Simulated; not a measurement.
# The self-interstitial C_i (10-fold void) in C (Fd-3m) at charge +2, part 2 of 2

One charge state (+2) of a self-interstitial in C (Fd-3m), run in a cell of 128 host atoms with 1 C put in.

Plane-wave PAW DFT, PBEsol; relaxation and single points of a defect supercell at fixed charge in a uniform background.

So far. Step 2 (Relaxation, PBEsol): Among the atoms that came to bonding distance: C56–C129 1.29 Å (from 1.78).

**3. Single point**

Level of this step: plane-wave PAW DFT, PBEsol; single point of a charged defect supercell on the structure relaxed with PBEsol.

Defect states can disperse in a cell of this size, so the energy is taken again at a 2×2×2 shifted mesh, on the relaxed structure. This run also reports how far each state near the gap is spread.

The sampling is now a 2×2×2 shifted mesh.

File qp2.point/input.yaml:

```yaml
crystal:
  checkpoint: "../qp2.relax.run"
  host: checkpoint
total_charge: 2
basis:
  ecutwfc: 420
  xc_grid: 2
hamiltonian:
  xc: pbesol
kpoints:
  mp_grid: { grid: [2, 2, 2], shift: [0.5, 0.5, 0.5] }
scf:
  occupations: { method: fermi_dirac, width: 0.01 }
  max_iter: 80
output:
  forces: true
  eigenvalues: true
  charged_corrections:
    epsilon: 5.87
    static_epsilon: 5.87
    defect_position: [0.1875, 0.6875, 0.6875]
  eigenstates: { localisation: true }
  populations: true
checkpoint:
  read: "../qp2.relax.run"
  write: "../qp2.point.run"
  compress: false
  write_wavefunctions: false
  write_every: 100000
```

Started as:

```bash
dft run input.yaml --threads 8 --pin off --max-ram 22609MiB --backend cpu --events-out ev --progress --plain --runs-dir out
```

Numbers of over 12 decimals in the logs are rounded to 6 here.

The program printed:

```text
[...]
crystal.checkpoint: the structure is that of <dir>, a `relax` run, at its step 17: its result, under pbesol at a charge of 2 e; 129 atoms read, 0 with a starting moment; crystal.structure_sha256 for this input is
[...]
Crystal: 129 atoms, lattice volume = 718.125 Å³
Basis set: ecut = 420 eV, 14163 PW (Γ), exchange–correlation on 144×144×144 points (8 copies of the dense FFT grid, shifted against one another)
Bands: 386, of which v1, the nominal top of the filled ones, is band 257 counted from 1 (256 counted from 0)
Symmetry: 1 space group operations
[...]
k-points: 4 of 8 (time reversal used)
[...]
iter 1 solved again at ethr=1.43e-5 eV; its pass at ethr=3.10e-3 eV (dr2=7.33e-2 eV) is discarded
[...]
SCF iter   6: F=-31837.378145 eV  HF=-31837.378145 eV  |F-HF|=3.28e-9  |Δ(HF+E_count)|=   3.25e-8  Δρ=8.88e-7  dr2=6.56e-9  ethr=1.95e-11  ⟨swp⟩=10.0  Hψ=6625  notcnv=0
SCF 1 converged in 6 iterations: F = -31837.378145 eV  dr2 = 6.56e-9
[...]
SCF converged after 6 iterations
Free energy (F): -31837.378145 eV
[...]
Internal energy: -31837.378145 eV  (E = F + TS)
E sigma→0 (E₀):  -31837.378145 eV
Fermi energy:    13.636854 eV
[...]
--- Forces (eV/Å), atoms counted from 1 ---
  atom   1  C      0.03613532     0.03520144     0.03743350
  atom   2  C     -0.03249483    -0.01864935    -0.02089495
  [... 21 atoms left out ...]
  atom  24  C     -0.05268784     0.02462719     0.00023348
  [... 5 atoms left out ...]
  atom  30  C     -0.03517941    -0.00678061    -0.03875580
  atom  31  C     -0.00447448    -0.02901082     0.02857037
  atom  32  C     -0.06103824     0.03927052    -0.16689558
  [... 21 atoms left out ...]
  atom  54  C     -0.00270347     0.02351848    -0.05202947
  atom  55  C     -0.10115972    -0.28998352    -0.10032020
  [... 5 atoms left out ...]
  atom  61  C      0.03190711    -0.02504267    -0.00745101
  atom  62  C     -0.16118978     0.03681528    -0.05569801
  atom  63  C      0.23732002     0.05141773     0.24357647
  [... 65 atoms left out ...]
  atom 129  C     -0.15178396     0.41286161    -0.15881910
  max |Σ_I F_I| component: 8.05e-6 eV/Å
--- Charged-cell corrections in eV (Makov–Payne, q = +2.000 e, ε = 5.870) ---
[...]
E_corr1          = +1.582401  (monopole, q²α_M/2εL)
[...]
--- Band table (eV) ---
[...]
[... further k-points left out ...]
--- Löwdin populations: 129 sites ---
  site symbol       q [e]
     0      C      3.9770
     1      C      3.9763
  [... 21 atoms left out ...]
    23      C      3.9543
  [... 5 atoms left out ...]
    29      C      3.9794
    30      C      3.9856
    31      C      3.9543
  [... 21 atoms left out ...]
    53      C      3.9543
    54      C      3.9611
  [... 5 atoms left out ...]
    60      C      3.9856
    61      C      3.9543
    62      C      3.9632
  [... 65 atoms left out ...]
   128      C      3.7318
  spilling = 0.003336 (of n_electrons = 514.000000)
```

Elapsed: 62 s, on 8 threads of Arm Neoverse V2, shared host; peak memory 5.3 GiB.

Reading the cycles: dr2 is the Hartree energy of the density residual (eV), the measure of convergence; HF is the Harris–Foulkes estimate of the energy, which meets the free energy F at convergence.

Under PBEsol at a 2×2×2 shifted mesh the largest force component on this structure is 0.46 eV/Å, so it isn't at rest in these settings.

From eigenstates.tsv, first k-point; energies on the run's zero. The participation number counts the atoms that a state is spread over, of 129; bands count from 0.

```csv
spin,band,energy (eV),occupation,participation,largest share on,share
both,251,12.153,2.00,118.5,C108,0.02
both,252,12.323,2.00,117.9,C108,0.01
both,253,12.396,2.00,122.6,C123,0.01
both,254,12.851,2.00,114.1,C56,0.02
both,255,13.296,2.00,90.8,C129,0.06
both,256,13.401,2.00,120.7,C56,0.02
both,257,13.945,0.00,5.1,C56,0.43
both,258,13.974,0.00,5.6,C129,0.41
both,259,17.821,0.00,55.5,C56,0.06
both,260,17.921,0.00,79.5,C55,0.04
both,261,18.185,0.00,120.1,C55,0.01
```

Under PBEsol at the first k-point of a 2×2×2 shifted mesh, the highest filled state is spread over 121 of 129 atoms, and the lowest empty one, 0.54 eV above it, is spread over 5 of 129 atoms.

Valence electrons by atom (Löwdin), nearest atoms first, with the excess over far atoms of the same element, which can also hold differences between inequivalent host sites (the log counts sites from 0):

```csv
atom,distance from the centre (Å),electrons,excess
C129,1.12,3.732,-0.243
C55,1.50,3.961,-0.014
C63,1.50,3.963,-0.012
C31,1.59,3.986,0.010
C61,1.60,3.986,0.010
C24,1.82,3.954,-0.021
C30,1.83,3.979,0.004
C32,1.83,3.954,-0.021
```

From the caveats of place-levels on the PBEsol run of this state at a 2×2×2 shifted mesh, each cut to its opening words:

- charge +2: it parts from the run that its charge is read beside by 2 carriers, of which the mean alone is read, by its potential at epsilon 5.87, taken for that of held [...]
- charge +2: a band-filling correction moves a carrier to the host's band edge, which changes its energy by -0.778 eV
- charge +2: the far atoms show a dipole or second moment of the defect's charge, for which the correction takes or leaves out 0.171 eV: further moments aren't read, and [...]
- charge +2: its displacements don't fall off away from the defect: farther atoms stand 0.012 Å off the host's places

**4. Outcome**

```json
{
  "charge": "+2",
  "total moment": "none, the run has no spin polarisation",
  "energy gained in the first finished relaxation of this state as set up": "14.64 eV, from the start as set up",
  "largest displacement from the places given at the start": "1.12 Å",
  "neighbours of C129": "C 1.29, C 1.39, C 1.40, C 2.17, C 2.17, C 2.19, C 2.19, C 2.20, C 2.20 Å",
  "highest filled state at the first k-point": "spread over 121 of 129 atoms",
  "lowest empty state at the first k-point": "0.54 eV above it, spread over 5 of 129 atoms"
}
```

At charge +2 the cell relaxes by 14.64 eV from its start (a figure that depends in part on that start) in its first finished relaxation; after the last one (PBEsol) atoms stand up to 1.12 Å from the places given at the start; at the first k-point the highest filled state is spread over 121 of 129 atoms and the lowest empty one lies 0.54 eV above it. place-levels (PBEsol) holds charge +2 at 0 μB (lowest) and 2 μB (0.40 eV over the lowest), and puts (+2/+1) at 0.00 eV (with band filling) above the valence top, with a gap of 4.02 eV. The energy fell by 14.635 eV from the randomly displaced start; against the sites as typed, C129 ends farthest off, by 1.12 Å, once the mean shift is taken out. C129 ends 1.12 Å from where it was put, so the defect's name tells the start alone. Against a neutral run at the same places, place-levels reads the difference in charge as narrow (1.09 Å where it is widest against the cell, wide from 1.42 Å); the carrier so read can be that of either run. Under PBEsol at a 2×2×2 shifted mesh, the place-levels run that reads this state adds a band-filling term of -0.78 eV, which it does where it finds carriers beyond a band edge of the host. Keep in mind: PBEsol makes the gap too small and tends to spread out bound carriers; force components of up to 0.46 eV/Å remain in a run at the final settings.

[Logs are printed without paths, hosts, clocks, repeated set-up lines and the standing remarks that a program may print on its own settings, such as how far it seeks lower states.]

[Hosts, paths, dates, database ids (printed as entryN), source tags and the programs' standing remarks are cut or masked in the printed files.]

[A defect's name tells the site on which it was built; relaxed atoms can leave that site.]

[For some hosts the program warned that the k-mesh of the response run may be too coarse for force constants and the static dielectric constant; such warnings are not shown here.]
